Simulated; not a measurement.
# Charge state 0 of Zn_Si in SiO2 (P3_121), part 2 of 2

Aim: the structure, spin and electronic states of Zn_Si in SiO2 (P3_121) with charge 0. The model is a cell of 72 host atoms with 1 Si taken out and 1 Zn put in.

Plane-wave PAW DFT, r2SCAN; relaxation and single points of a defect supercell.

So far: Starting point; Geometry, r2SCAN.

### 3. Single point

Level of this step: plane-wave PAW DFT, r2SCAN; single point of a neutral defect supercell on the structure relaxed with r2SCAN; PAW set soft_1.

The relaxed structure is kept and the sampling changed to a 2×2×2 shifted mesh. This run also reports how far each state near the gap is spread.

The sampling is now a 2×2×2 shifted mesh.

File q0.point/input.yaml:

```yaml
crystal:
  checkpoint: "../q0.relax.run"
  host: checkpoint
basis:
  ecutwfc: 500
  xc_grid: 2
hamiltonian:
  xc: r2scan
  pseudopotentials: { kind: paw, paw: { folder: soft_1 } }
kpoints:
  mp_grid: { grid: [2, 2, 2], shift: [0.5, 0.5, 0.5] }
scf:
  occupations: { method: fermi_dirac, width: 0.01 }
  max_iter: 100
output:
  forces: true
  eigenvalues: true
  charged_corrections:
    epsilon: [2.49, 2.49, 2.52]
    static_epsilon: [4.64, 4.64, 4.86]
    defect_position: [0.265514, 0.265514, 0.5]
  eigenstates: { localisation: true }
  populations: true
  band_densities: [{ bands: [v1, v1] }, { bands: [c1, c1] }]
  write_density: true
  write_potential: true
  volumetric_format: npy
  elf: true
checkpoint:
  read: "../q0.relax.run"
  write: "../q0.point.run"
  compress: false
  write_wavefunctions: false
  write_every: 100000
```

Command:

```sh
> dft run input.yaml --threads 4 --pin off --max-ram 15073MiB --backend cpu --events-out ev --progress --plain --runs-dir out
```

Numbers of over 12 decimals in the logs are rounded to 6 here.

Log:

```text
[...]
crystal.checkpoint: the structure is that of <dir>, a `relax` run, at its step 9: its result, under r2scan at a charge of 0 e; 72 atoms read, 0 with a starting moment; crystal.structure_sha256 for this input is
[...]
Crystal: 72 atoms, lattice volume = 908.797 Å³
Basis set: ecut = 500 eV, 23025 PW (Γ), exchange–correlation on 144×144×160 points (8 copies of the dense FFT grid, shifted against one another)
Bands: 268, of which v1, the nominal top of the filled ones, is band 196 counted from 1 (195 counted from 0)
Symmetry: 1 space group operations
[...]
k-points: 4 of 8 (time reversal used)
[...]
Stability of the state it starts from, as read at its close in the unpolarized treatment: not read negative (Ritz values of 1 − χ₀K, real part plus size of imaginary part, from 0.99 to 1.3, by its mixing steps under no symmetry)
[...]
SCF iter  10: F=-45398.892880 eV  HF=-45398.892880 eV  |F-HF|=1.13e-8  |Δ(HF+E_count)|=   3.42e-8  Δρ=2.52e-6  dr2=4.33e-8  dr2_τ=2.07e-9  ethr=2.55e-11  ⟨swp⟩=11.0  Hψ=7833  notcnv=0
SCF 1 converged in 10 iterations: F = -45398.892880 eV  dr2 = 4.33e-8
[...]
SCF converged after 10 iterations
Free energy (F): -45398.892880 eV
[...]
Internal energy: -45398.892177 eV  (E = F + TS)
E sigma→0 (E₀):  -45398.892528 eV
Entropy (-TS):   -0.000703 eV (-0.010 meV/atom)
Fermi energy:    2.321395 eV
[...]
--- Forces (eV/Å), atoms counted from 1 ---
  atom   1  Si    -0.00981860    -0.00284971     0.00045084
  atom   2  Si     0.01937299     0.01572328     0.02301850
  [... 1 atom left out ...]
  atom   4  O     -0.01814460    -0.00016421    -0.00893213
  [... 4 atoms left out ...]
  atom   9  O     -0.00410825    -0.00773876    -0.00448334
  atom  10  Zn    -0.00909942    -0.00039445     0.00603141
  [... 1 atom left out ...]
  atom  12  Si     0.00209761     0.02498833    -0.00261559
  [... 1 atom left out ...]
  atom  14  O     -0.02223438     0.00307405     0.00757590
  [... 1 atom left out ...]
  atom  16  O      0.01184180     0.00673107    -0.00631514
  [... 13 atoms left out ...]
  atom  30  Si     0.02337176    -0.02806351    -0.00588204
  [... 1 atom left out ...]
  atom  32  O      0.00688547    -0.01852041    -0.00614038
  [... 5 atoms left out ...]
  atom  38  Si     0.00114766     0.01155413     0.02196937
  [... 34 atoms left out ...]
  max |Σ_I F_I| component: 1.38e-3 eV/Å
--- Band table (eV) ---
[...]
[... further k-points left out ...]
--- Löwdin populations: 72 sites ---
  site symbol       q [e]
     0     Si      2.1974
     1     Si      2.2243
  [... 1 atom left out ...]
     3      O      6.8144
  [... 4 atoms left out ...]
     8      O      6.8129
     9     Zn     10.2467
  [... 1 atom left out ...]
    11     Si      2.2241
  [... 1 atom left out ...]
    13      O      6.8131
  [... 1 atom left out ...]
    15      O      6.8135
  [... 13 atoms left out ...]
    29     Si      2.2161
  [... 1 atom left out ...]
    31      O      6.7874
  [... 5 atoms left out ...]
    37     Si      2.2161
  [... 34 atoms left out ...]
  spilling = 0.013282 (of n_electrons = 392.000000)
--- Band densities, each state counted as filled ---
  window                                       electrons  max residual (eV)  cut levels
  bands: [v1, v1]                               2.000000             1.9e-9           0
  bands: [c1, c1]                               2.000000             2.3e-6           0
```

Elapsed: 1.7 min, on 4 threads of Intel Xeon Platinum 8259CL at 2.50GHz (Skylake/Cascade Lake), shared host; peak memory 5.7 GiB; 6.5 min of CPU time.

Under r2SCAN at a 2×2×2 shifted mesh the largest force component on this structure is 0.04 eV/Å.

From eigenstates.tsv, first k-point; energies on the run's zero. The participation number counts the atoms that a state is spread over, of 72; bands count from 0.

```tsv
spin	band	energy (eV)	occupation	participation	largest share on	share
both	190	1.887	2.00	40.4	O14	0.06
both	191	1.930	2.00	40.0	O22	0.05
both	192	1.941	2.00	38.0	O49	0.06
both	193	2.072	2.00	14.2	O9	0.15
both	194	2.137	2.00	9.6	O14	0.20
both	195	2.264	1.99	7.8	O16	0.23
both	196	2.377	0.01	8.1	O14	0.16
both	197	9.441	0.00	67.2	Zn10	0.02
both	198	10.129	0.00	51.5	Zn10	0.04
both	199	10.208	0.00	57.1	O40	0.03
both	200	10.351	0.00	65.4	O58	0.02
```

Under r2SCAN at the first k-point of a 2×2×2 shifted mesh, the highest filled state is spread over 8 of 72 atoms, and the lowest empty one, 0.11 eV above it, is spread over 8 of 72 atoms.

Löwdin populations of the atoms near the centre, and their excess over far atoms of the same element, which can also hold differences between inequivalent host sites (the log counts sites from 0):

```tsv
atom	distance from the centre (Å)	electrons	excess
Zn10	0.08	10.247	-
O16	1.81	6.813	0.024
O4	1.81	6.814	0.024
O14	1.85	6.813	0.023
O9	1.85	6.813	0.023
Si12	3.07	2.224	0.025
Si2	3.08	2.224	0.026
Si30	3.20	2.216	0.017
```

Smooth density of the highest filled band in the ac plane at fractional y = 0.266, through the centre, with atoms of Si and O and Zn within 0.45 Å of it.

Values in Å⁻³, 13 rows by 16 columns, each cell a mean:
```
0.00 0.00 0.01 0.00 0.00 0.00 0.02 0.01 0.00 0.00 0.00 0.00 0.00 0.00 0.00 0.01
0.00 0.00 0.00 0.00 0.00 0.00 0.01 0.00 0.00 0.00 0.00 0.00 0.00 0.00 0.00 0.00
0.00 0.00 0.00 0.00 0.00 0.00 0.00 0.00 0.00 0.00 0.00 0.00 0.00 0.00 0.00 0.00
0.00 0.00 0.00 0.00 0.01 0.00 0.00 0.00 0.00 0.00 0.00 0.00 0.00 0.00 0.00 0.00
0.00 0.00 0.00 0.00 0.01 0.00 0.00 0.00 0.00 0.00 0.00 0.00 0.00 0.00 0.00 0.00
0.00 0.00 0.00 0.00 0.03 0.01 0.00 0.00 0.00 0.00 0.00 0.00 0.00 0.00 0.00 0.00
0.00 0.00 0.00 0.04 0.29 0.02 0.01 0.08 0.01 0.00 0.00 0.00 0.00 0.00 0.01 0.03
0.00 0.01 0.03 0.02 0.00 0.00 0.02 0.04 0.00 0.00 0.00 0.00 0.00 0.00 0.01 0.02
0.00 0.01 0.08 0.08 0.01 0.00 0.00 0.00 0.00 0.00 0.00 0.01 0.00 0.00 0.00 0.00
0.00 0.00 0.02 0.02 0.01 0.00 0.00 0.00 0.00 0.00 0.00 0.00 0.00 0.00 0.00 0.00
0.00 0.00 0.00 0.00 0.00 0.00 0.00 0.00 0.00 0.00 0.00 0.00 0.00 0.00 0.00 0.00
0.00 0.00 0.00 0.00 0.00 0.00 0.00 0.00 0.00 0.00 0.00 0.00 0.00 0.00 0.00 0.00
0.00 0.00 0.00 0.00 0.00 0.00 0.00 0.00 0.00 0.00 0.00 0.00 0.00 0.00 0.00 0.00
```
Columns run along a (9.8 Å), rows up along c (10.8 Å). Atoms in or near the plane, at fractional coordinates: Si at (0.27, 0.00), Si at (0.01, 0.33), O at (0.45, 0.45), Zn at (0.27, 0.50), Si at (0.00, 0.83), O at (0.43, 0.94), Si at (0.77, 0.00), Si at (0.51, 0.33), O at (0.94, 0.44), Si at (0.77, 0.50), Si at (0.50, 0.83), O at (0.93, 0.94).

Smooth density of the lowest empty band in the ac plane at fractional y = 0.266, through the centre, with atoms of Si and O and Zn within 0.45 Å of it.

Ten steps, logarithmic in the rise over the least value, from '_' (0.00 × 1e-1 Å⁻³) to '@' (7.38 × 1e-1 Å⁻³), each cell a mean:
```
__________________________________________________....__
________________________________________________________
________________________________________________________
________________________________________________________
________________________________________________________
________________________________________________________
________________________________________________________
________________....____________________________________
______________..::..____________________________________
________________..______________________________________
__________..--++**--____________________________________
__________::**@@@@==..--..----..________________________
________..__++%%%%====######**--..______________________
______::--==::--....==####**++--..__....__________..____
____..--**##++::____::--::__::::____::..________________
______::++##++::________________________________________
________..::..__________________________________________
________________________________________________________
________________________________________________________
________________________________________________________
________________________________________________________
________________________________________________________
________________________________________________________
________________________________________________________
```
Columns run along a (9.8 Å), rows up along c (10.8 Å). Atoms in or near the plane, at fractional coordinates: Si at (0.27, 0.00), Si at (0.01, 0.33), O at (0.45, 0.45), Zn at (0.27, 0.50), Si at (0.00, 0.83), O at (0.43, 0.94), Si at (0.77, 0.00), Si at (0.51, 0.33), O at (0.94, 0.44), Si at (0.77, 0.50), Si at (0.50, 0.83), O at (0.93, 0.94).

Valence density in the ac plane at fractional y = 0.266, through the centre, with atoms of Si and O and Zn within 0.45 Å of it. It is the smooth field of the valence electrons, not physical close to the nuclei.

Ten steps, logarithmic in the rise over the least value, from '0' (0 e/Å³) to '9' (23 e/Å³), each cell a mean:
```
2001222113465410012221135664
2123443213566421234432135664
2134553211344321245532113443
1123432100122211233321001121
1111110000001111111100000011
2210000000001233210000000012
2210000000000233210000000012
1100000100000111100000000001
0000001110000000000001000000
0000001211000000000011110000
0000013552111100000111111100
1000027995234421000111112332
2100126884357642001221124665
3111223332356642123332124675
2123443210134432234542112444
1123453100011211123431001122
1122332100001112112210000011
2211100000001233210000000012
2210000000000233210000000012
1100000000000111100000000001
0000000110000000000001100000
0000001111000000000011110000
0000011111100000000111111100
0000111012232100001110123332
```
Columns run along a (9.8 Å), rows up along c (10.8 Å). Atoms in or near the plane, at fractional coordinates: Si at (0.27, 0.00), Si at (0.01, 0.33), O at (0.45, 0.45), Zn at (0.27, 0.50), Si at (0.00, 0.83), O at (0.43, 0.94), Si at (0.77, 0.00), Si at (0.51, 0.33), O at (0.94, 0.44), Si at (0.77, 0.50), Si at (0.50, 0.83), O at (0.93, 0.94).

From the caveats of place-levels on the r2SCAN run of this state at a 2×2×2 shifted mesh, each cut to its opening words:

- charge 0: its displacements don't fall off away from the defect: farther atoms stand 0.046 Å off the host's places

### 4. Results

* charge: 0
* total moment: none, the run has no spin polarisation
* energy over the lowest state of this charge, uncorrected: 0.34 eV
* energy gained in the first finished relaxation of this state as set up: 5.93 eV, from the randomly displaced start
* largest displacement from the ideal sites: 0.40 Å
* neighbours of Zn10: O 1.82, O 1.82, O 1.85, O 1.85, Si 3.11, Si 3.11 Å
* move of Zn10 off its site: 0.08 Å
* highest filled state at the first k-point: spread over 8 of 72 atoms
* lowest empty state at the first k-point: 0.11 eV above it, spread over 8 of 72 atoms

In words: At charge 0 the cell relaxes by 5.93 eV from its start (a figure that depends in part on that start) in its first finished relaxation; after the last one (r2SCAN) atoms stand up to 0.40 Å from the ideal sites; at the first k-point the highest filled state is spread over 8 of 72 atoms and the lowest empty one lies 0.11 eV above it. place-levels (r2SCAN) holds charge 0 at 2 μB (lowest) and 0 μB (0.34 eV over the lowest), and puts (+1/0) at 0.09 eV and (0/−1) at 1.20 eV above the valence top, with a gap of 6.60 eV. Another run of this charge, with another spin or start, lies 0.34 eV lower under r2SCAN at a 2×2×2 shifted mesh, so this is not the ground state. The energy fell by 5.933 eV from the randomly displaced start; against the sites as typed, O9 ends farthest off, by 0.40 Å, once the mean shift is taken out. Limits: r2SCAN makes the gap too small and tends to spread out bound carriers.

[Logs are printed without paths, hosts, clocks, repeated set-up lines and the standing remarks that a program may print on its own settings, such as how far it seeks lower states.]

[Hosts, paths, dates, database ids (printed as entryN), source tags and the programs' standing remarks are cut or masked in the printed files.]

[A defect's name tells the site on which it was built; relaxed atoms can leave that site.]

[For some hosts the program warned that the k-mesh of the response run may be too coarse for force constants and the static dielectric constant; such warnings are not shown here.]
